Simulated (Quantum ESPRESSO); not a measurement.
# Bands by layer and vacuum level of the (100) face of NaBi (slab Na3Bi2), part 2 of 7

Aim: the bands that angle-resolved photoemission would see on the (100) face of NaBi (slab Na3Bi2), and the vacuum level.

Quantum ESPRESSO 7.5; DFT, PBEsol, plane waves, norm-conserving PseudoDojo pseudopotentials, scalar-relativistic (the session's first sound run).

So far. Step 2 (The crystal that the slab is cut from): The run ends at a pressure of -0.60 GPa.

## Step 3: Relaxation

System of this step: Na3Bi2. The cell holds 5 atoms: 3 Na and 2 Bi. Cell: a = 3.405 Å, b = 4.867 Å, c = 22.810 Å, α = 90.0°, β = 90.0°, γ = 90.0°. It derives from NaBi. How the cell was made: not stoichiometric; both faces alike. Regions: L1, 1 atom (1 Na); L2, 1 atom (1 Bi); L3, 1 atom (1 Na); rest, 2 atoms (1 Bi and 1 Na). Vacuum lies along c.

The cut or typed positions aren't at rest, and spectra shift with geometry, so the relaxation comes first. 1 atoms are held to stand for the bulk.

File relax.in:

```
&control
  calculation = 'relax'
  prefix = 'pes'
  outdir = './tmp'
  pseudo_dir = './pp'
  tprnfor = .true.
  nstep = 45
  forc_conv_thr = 0.00117
/
&system
  ibrav = 0
  nat = 5
  ntyp = 2
  ecutwfc = 88.0
  ecutrho = 352.0
  occupations = 'smearing'
  nbnd = 37
  smearing = 'fd'
  degauss = 0.00367
/
&electrons
  conv_thr = 5e-09
  mixing_beta = 0.3
  electron_maxstep = 120
  mixing_mode = 'local-TF'
/
&ions
/
ATOMIC_SPECIES
Na 22.9898 Na.upf
Bi 208.9804 Bi.upf
CELL_PARAMETERS angstrom
 3.405203620 0.000000000 0.000000000
 0.000000000 4.867138620 0.000000000
 0.000000000 0.000000000 22.810407240
ATOMIC_POSITIONS crystal
Na 0.500000000 0.500000000 0.649282895
Bi 1.000000000 1.000000000 0.574641447
Na 0.500000000 0.500000000 0.500000000 0 0 0
Bi 1.000000000 1.000000000 0.425358553
Na 0.500000000 0.500000000 0.350717105
K_POINTS automatic
10 6 1 0 0 0
```

On the command line:

```
$ OMP_NUM_THREADS=1 mpirun -n 8 pw.x -nk 4 -in relax.in > relax.out
```

The program printed:

```text
[banner, memory and clock lines left out]
Program PWSCF v.7.5 starts

          URL

     Message from routine setup:
     using ibrav=0 with symmetry is DISCOURAGED, use correct ibrav instead

     bravais-lattice index     =            0
     lattice parameter (alat)  =       6.4349  a.u.
     unit-cell volume          =    2551.2114 (a.u.)^3
     number of atoms/cell      =            5
     number of atomic types    =            2
     number of electrons       =        57.00
     number of Kohn-Sham states=           37
     kinetic-energy cutoff     =      88.0000  Ry
     charge density cutoff     =     352.0000  Ry
     scf convergence threshold =      5.0E-09
     mixing beta               =       0.3000
     number of iterations used =            8  local-TF  mixing
     energy convergence thresh.=      1.0E-04
     force convergence thresh. =      1.2E-03
     Exchange-correlation= PBESOL
                           (   1   4  10   8   0   0   0)
     nstep                     =           45

     celldm(1)=   6.434902  celldm(2)=   0.000000  celldm(3)=   0.000000
     celldm(4)=   0.000000  celldm(5)=   0.000000  celldm(6)=   0.000000

     crystal axes: (cart. coord. in units of alat)
               a(1) = (   1.000000   0.000000   0.000000 )
               a(2) = (   0.000000   1.429324   0.000000 )
               a(3) = (   0.000000   0.000000   6.698691 )

     reciprocal axes: (cart. coord. in units 2 pi/alat)
               b(1) = (  1.000000  0.000000  0.000000 )
               b(2) = (  0.000000  0.699632  0.000000 )
               b(3) = (  0.000000  0.000000  0.149283 )

     PseudoPot. # 1 for Na read from file:
     ./pp/Na.upf
     Pseudo is Norm-conserving, Zval =  9.0
     Generated using ONCVPSP code by D. R. Hamann
     Using radial grid of 2016 points,  4 beta functions with:
                l(1) =   0
                l(2) =   0
                l(3) =   1
                l(4) =   1

     PseudoPot. # 2 for Bi read from file:
     ./pp/Bi.upf
     Pseudo is Norm-conserving + core correction, Zval = 15.0
     Generated using ONCVPSP code by D. R. Hamann
     Using radial grid of 1472 points,  6 beta functions with:
                l(1) =   0
                l(2) =   0
                l(3) =   1
                l(4) =   1
                l(5) =   2
                l(6) =   2

     atomic species   valence    mass     pseudopotential
     Na                9.00    22.98980     Na( 1.00)
     Bi               15.00   208.98040     Bi( 1.00)

      8 Sym. Ops., with inversion, found

   Cartesian axes

     site n.     atom                  positions (alat units)
         1        Na     tau(   1) = (   0.5000000   0.7146619   4.3493456  )
         2        Bi     tau(   2) = (   1.0000000   1.4293238   3.8493456  )
         3        Na     tau(   3) = (   0.5000000   0.7146619   3.3493456  )
         4        Bi     tau(   4) = (   1.0000000   1.4293238   2.8493456  )
         5        Na     tau(   5) = (   0.5000000   0.7146619   2.3493456  )

     number of k points=    24  Fermi-Dirac smearing, width (Ry)=  0.0037
                       cart. coord. in units 2pi/alat
        k(    1) = (   0.0000000   0.0000000   0.0000000), wk =   0.0333333
        k(    2) = (   0.0000000   0.1166053   0.0000000), wk =   0.0666667
        k(    3) = (   0.0000000   0.2332105   0.0000000), wk =   0.0666667
        k(    4) = (   0.0000000  -0.3498158   0.0000000), wk =   0.0333333
        k(    5) = (   0.1000000   0.0000000   0.0000000), wk =   0.0666667
        k(    6) = (   0.1000000   0.1166053   0.0000000), wk =   0.1333333
        k(    7) = (   0.1000000   0.2332105   0.0000000), wk =   0.1333333
        k(    8) = (   0.1000000  -0.3498158   0.0000000), wk =   0.0666667
        k(    9) = (   0.2000000   0.0000000   0.0000000), wk =   0.0666667
        k(   10) = (   0.2000000   0.1166053   0.0000000), wk =   0.1333333
        k(   11) = (   0.2000000   0.2332105   0.0000000), wk =   0.1333333
        k(   12) = (   0.2000000  -0.3498158   0.0000000), wk =   0.0666667
        k(   13) = (   0.3000000   0.0000000   0.0000000), wk =   0.0666667
        k(   14) = (   0.3000000   0.1166053   0.0000000), wk =   0.1333333
        k(   15) = (   0.3000000   0.2332105   0.0000000), wk =   0.1333333
        k(   16) = (   0.3000000  -0.3498158   0.0000000), wk =   0.0666667
        k(   17) = (   0.4000000   0.0000000   0.0000000), wk =   0.0666667
        k(   18) = (   0.4000000   0.1166053   0.0000000), wk =   0.1333333
        k(   19) = (   0.4000000   0.2332105   0.0000000), wk =   0.1333333
        k(   20) = (   0.4000000  -0.3498158   0.0000000), wk =   0.0666667
        k(   21) = (  -0.5000000   0.0000000   0.0000000), wk =   0.0333333
        k(   22) = (  -0.5000000   0.1166053   0.0000000), wk =   0.0666667
        k(   23) = (  -0.5000000   0.2332105   0.0000000), wk =   0.0666667
        k(   24) = (  -0.5000000  -0.3498158   0.0000000), wk =   0.0333333

     Dense  grid:   284597 G-vectors     FFT dimensions: (  40,  60, 270)

     Initial potential from superposition of free atoms

     starting charge      56.9792, renormalised to      57.0000

     negative rho (up, down):  1.369E-05 0.000E+00
     Starting wfcs are   33 randomized atomic wfcs +    4 random wfcs

     per-process dynamical memory:   148.2 Mb

     Self-consistent Calculation

     iteration #  1     ecut=    88.00 Ry     beta= 0.30
     Davidson diagonalization with overlap
     ethr =  1.00E-02,  avg # of iterations =  5.5

     Threshold (ethr) on eigenvalues was too large:
     Diagonalizing with lowered threshold

     Davidson diagonalization with overlap
     ethr =  4.94E-04,  avg # of iterations =  2.8

     total energy              =    -601.61964528 Ry
     estimated scf accuracy    <       0.27543028 Ry

     iteration #  2     ecut=    88.00 Ry     beta= 0.30
     Davidson diagonalization with overlap
     ethr =  4.83E-04,  avg # of iterations =  1.3

     negative rho (up, down):  6.120E-06 0.000E+00

     total energy              =    -601.54321861 Ry
     estimated scf accuracy    <       0.21934109 Ry

     iteration #  3     ecut=    88.00 Ry     beta= 0.30
     Davidson diagonalization with overlap
     ethr =  3.85E-04,  avg # of iterations =  6.8

     total energy              =    -601.57239388 Ry
     estimated scf accuracy    <       0.02259750 Ry

     iteration #  4     ecut=    88.00 Ry     beta= 0.30
     Davidson diagonalization with overlap
     ethr =  3.96E-05,  avg # of iterations =  5.6

     total energy              =    -601.57155471 Ry
[...]
one-electron contribution =   -2442.89168419 Ry
     hartree contribution      =    1228.48508653 Ry
     xc contribution           =    -126.36107953 Ry
     ewald contribution        =     739.19566320 Ry

     convergence has been achieved in   8 iterations

     Forces acting on atoms (cartesian axes, Ry/au):

[...]
atom    3 type  1   force =     0.00000000    0.00000000    0.00000000
     atom    4 type  2   force =     0.00000000    0.00000000    0.00208922
     atom    5 type  1   force =     0.00000000    0.00000000    0.00104792

     Total force =     0.003305     Total SCF correction =     0.000008
     Energy error            =      2.0E-05 Ry
     Gradient error          =      2.1E-03 Ry/Bohr

     number of scf cycles    =  10
     number of bfgs steps    =   9

     energy             old  =    -601.5733580807 Ry
     energy             new  =    -601.5733781507 Ry

     CASE: energy            _new < energy            _old

     new trust radius        =       0.0174231738 bohr
     new conv_thr            =            5.0E-11 Ry

ATOMIC_POSITIONS (crystal)
Na               0.5000000000        0.5000000000        0.6420209058
Bi               1.0000000000        1.0000000000        0.5782164243
Na               0.5000000000        0.5000000000        0.5000000000    0   0   0
Bi               1.0000000000        1.0000000000        0.4217835757
Na               0.5000000000        0.5000000000        0.3579790942

     XML data file
     NEW-OLD atomic charge density approx. for the potential

     negative rho (up, down):  3.881E-08 0.000E+00

     per-process dynamical memory:   198.8 Mb

     Self-consistent Calculation

[...]
Threshold (ethr) on eigenvalues was too large:
     Diagonalizing with lowered threshold

[...]
negative rho (up, down):  5.644E-08 0.000E+00

     total energy              =    -601.57340153 Ry
[...]
iteration #  2     ecut=    88.00 Ry     beta= 0.30
     Davidson diagonalization with overlap
     ethr =  2.54E-09,  avg # of iterations =  1.1

     negative rho (up, down):  8.054E-07 0.000E+00

     total energy              =    -601.57340164 Ry
     estimated scf accuracy    <       0.00000073 Ry

     iteration #  3     ecut=    88.00 Ry     beta= 0.30
     Davidson diagonalization with overlap
     ethr =  1.28E-09,  avg # of iterations =  2.2

     negative rho (up, down):  9.281E-07 0.000E+00

     total energy              =    -601.57340176 Ry
     estimated scf accuracy    <       0.00000011 Ry

     iteration #  4     ecut=    88.00 Ry     beta= 0.30
     Davidson diagonalization with overlap
     ethr =  1.97E-10,  avg # of iterations =  2.2

     negative rho (up, down):  8.464E-07 0.000E+00

     total energy              =    -601.57340181 Ry
     estimated scf accuracy    <       0.00000003 Ry

     iteration #  5     ecut=    88.00 Ry     beta= 0.30
     Davidson diagonalization with overlap
     ethr =  6.09E-11,  avg # of iterations =  2.4

     negative rho (up, down):  5.441E-08 0.000E+00

     total energy              =    -601.57340184 Ry
     estimated scf accuracy    <          5.0E-09 Ry

     iteration #  6     ecut=    88.00 Ry     beta= 0.30
     Davidson diagonalization with overlap
     ethr =  8.81E-12,  avg # of iterations =  3.1

     total energy              =    -601.57340184 Ry
     estimated scf accuracy    <          7.1E-10 Ry

     iteration #  7     ecut=    88.00 Ry     beta= 0.30
     Davidson diagonalization with overlap
     ethr =  1.24E-12,  avg # of iterations =  2.0

     total energy              =    -601.57340183 Ry
     estimated scf accuracy    <          2.1E-10 Ry

     iteration #  8     ecut=    88.00 Ry     beta= 0.30
     Davidson diagonalization with overlap
     ethr =  3.74E-13,  avg # of iterations =  3.0

     total energy              =    -601.57340183 Ry
     estimated scf accuracy    <          7.9E-11 Ry

     iteration #  9     ecut=    88.00 Ry     beta= 0.30
     Davidson diagonalization with overlap
     ethr =  1.38E-13,  avg # of iterations =  2.1

     End of self-consistent calculation

[...]
k = 0.0000-0.3498 0.0000 ( 35536 PWs)   bands (ev):

[...]
k = 0.1000-0.3498 0.0000 ( 35596 PWs)   bands (ev):

[...]
k = 0.2000 0.1166 0.0000 ( 35591 PWs)   bands (ev):

[...]
k = 0.2000 0.2332 0.0000 ( 35594 PWs)   bands (ev):

[...]
k = 0.2000-0.3498 0.0000 ( 35544 PWs)   bands (ev):

[...]
k = 0.3000 0.0000 0.0000 ( 35553 PWs)   bands (ev):

[...]
k = 0.3000 0.1166 0.0000 ( 35561 PWs)   bands (ev):

[...]
k = 0.3000 0.2332 0.0000 ( 35567 PWs)   bands (ev):

[...]
k = 0.3000-0.3498 0.0000 ( 35578 PWs)   bands (ev):

[...]
k = 0.4000 0.0000 0.0000 ( 35536 PWs)   bands (ev):

[...]
4.0435   4.6983   4.7838   5.4912   5.5267

          k = 0.4000 0.1166 0.0000 ( 35514 PWs)   bands (ev):

[...]
4.3850   4.7371   5.2580   5.4366   5.5541

          k = 0.4000 0.2332 0.0000 ( 35512 PWs)   bands (ev):

[...]
4.1635   4.6400   4.6716   5.3406   5.5575

          k = 0.4000-0.3498 0.0000 ( 35532 PWs)   bands (ev):

[...]
3.9380   4.4328   4.7188   5.5674   5.7852

          k =-0.5000 0.0000 0.0000 ( 35584 PWs)   bands (ev):

[...]
4.1014   4.9359   5.1330   5.3720   5.8078

          k =-0.5000 0.1166 0.0000 ( 35510 PWs)   bands (ev):

[...]
4.1902   4.4128   5.2057   5.2308   5.7469

          k =-0.5000 0.2332 0.0000 ( 35526 PWs)   bands (ev):

   -51.7633 -51.7633 -51.3192 -23.8936 -23.8921 -23.8872 -23.8871 -23.8267
   -23.8266 -23.4492 -23.4333 -23.3960 -21.4001 -21.3799 -21.3604 -21.3577
   -21.3241 -21.2948 -21.2770 -21.2645 -21.2468 -21.2440  -8.7476  -8.1959
    -2.6007  -1.9550  -0.3697  -0.0465   0.3393   2.3023   3.0446   3.8324
     4.0079   4.4493   4.9508   5.1920   5.8622

          k =-0.5000-0.3498 0.0000 ( 35552 PWs)   bands (ev):

   -51.7633 -51.7633 -51.3192 -23.8937 -23.8922 -23.8871 -23.8871 -23.8268
   -23.8268 -23.4492 -23.4334 -23.3963 -21.3996 -21.3797 -21.3612 -21.3580
   -21.3239 -21.2945 -21.2770 -21.2645 -21.2461 -21.2431  -8.7166  -8.1644
    -2.4976  -1.8719  -0.6969   0.0146   0.0470   2.4642   2.6183   3.4834
     4.2235   4.3920   5.0044   5.4596   5.5454

     the Fermi energy is     0.9870 ev

!    total energy              =    -601.57340183 Ry
     estimated scf accuracy    <          2.0E-11 Ry
     smearing contrib. (-TS)   =      -0.00135772 Ry
     internal energy E=F+TS    =    -601.57204411 Ry

     The total energy is F=E-TS. E is the sum of the following terms:
     one-electron contribution =   -2446.22948932 Ry
     hartree contribution      =    1230.14611821 Ry
     xc contribution           =    -126.36339343 Ry
     ewald contribution        =     740.87472043 Ry

     convergence has been achieved in   9 iterations

     Forces acting on atoms (cartesian axes, Ry/au):

     atom    1 type  1   force =     0.00000000    0.00000000   -0.00075534
     atom    2 type  2   force =     0.00000000    0.00000000   -0.00242348
     atom    3 type  1   force =     0.00000000    0.00000000    0.00000000
     atom    4 type  2   force =     0.00000000    0.00000000    0.00242348
     atom    5 type  1   force =     0.00000000    0.00000000    0.00075534

     Total force =     0.003590     Total SCF correction =     0.000006
     Energy error            =      2.4E-05 Ry
     Gradient error          =      2.4E-03 Ry/Bohr

     number of scf cycles    =  11
     number of bfgs steps    =  10

     energy             old  =    -601.5733781507 Ry
     energy             new  =    -601.5734018287 Ry

     CASE: energy
```

It took 19 min on 8 MPI ranks of Arm Neoverse V2, shared host; 2.6 h of CPU time.

The steps of the relaxation:

```tsv
step	energy less that of the first step (eV)	largest force (eV/Å)
1	0.0000	0.2622
2	-0.0037	0.2566
3	-0.0077	0.2488
4	-0.0133	0.2333
5	-0.0209	0.2061
6	-0.0306	0.1757
7	-0.0424	0.1490
8	-0.0527	0.0597
9	-0.0539	0.0439
10	-0.0542	0.0537
11	-0.0545	0.0623
12	-0.0551	0.0718
13	-0.0561	0.0746
14	-0.0582	0.0554
15	-0.0599	0.0223
16	-0.0602	0.0045
```

The atoms that moved most (Å):

```tsv
atom	dx	dy	dz	length
Na1	0.000	0.000	-0.211	0.211
Na5	0.000	0.000	0.211	0.211
Bi2	0.000	0.000	0.013	0.013
Bi4	0.000	0.000	-0.013	0.013
```

Final coordinates:

```xyz
5
Lattice="3.4052 0.0000 0.0000 0.0000 4.8671 0.0000 0.0000 0.0000 22.8104" Properties=species:S:1:pos:R:3
Na    1.7026    2.4336   14.5992
Bi    3.4052    4.8671   13.1208
Na    1.7026    2.4336   11.4052
Bi    3.4052    4.8671    9.6896
Na    1.7026    2.4336    8.2112
```

This step gave:

```
free energy  : -8184.8288 eV
Fermi energy : 1.011 eV
```

The relaxation ends 12 meV an atom lower, with a reported largest force of 0.0045 eV/Å.

[end of part 2 of 7]

[Logs are printed without paths, hosts, clocks, repeated set-up lines and the standing remarks that a program may print on its own settings, such as how far it seeks lower states.]

[Hosts, paths, dates, database ids (printed as entryN), source tags and the programs' standing remarks are cut or masked in the printed files.]

[Maps of the electrostatic potential energy from the unnamed code leave out the sawtooth potential of an applied field or a dipole correction, so their vacuum need not be flat; work functions include it.]
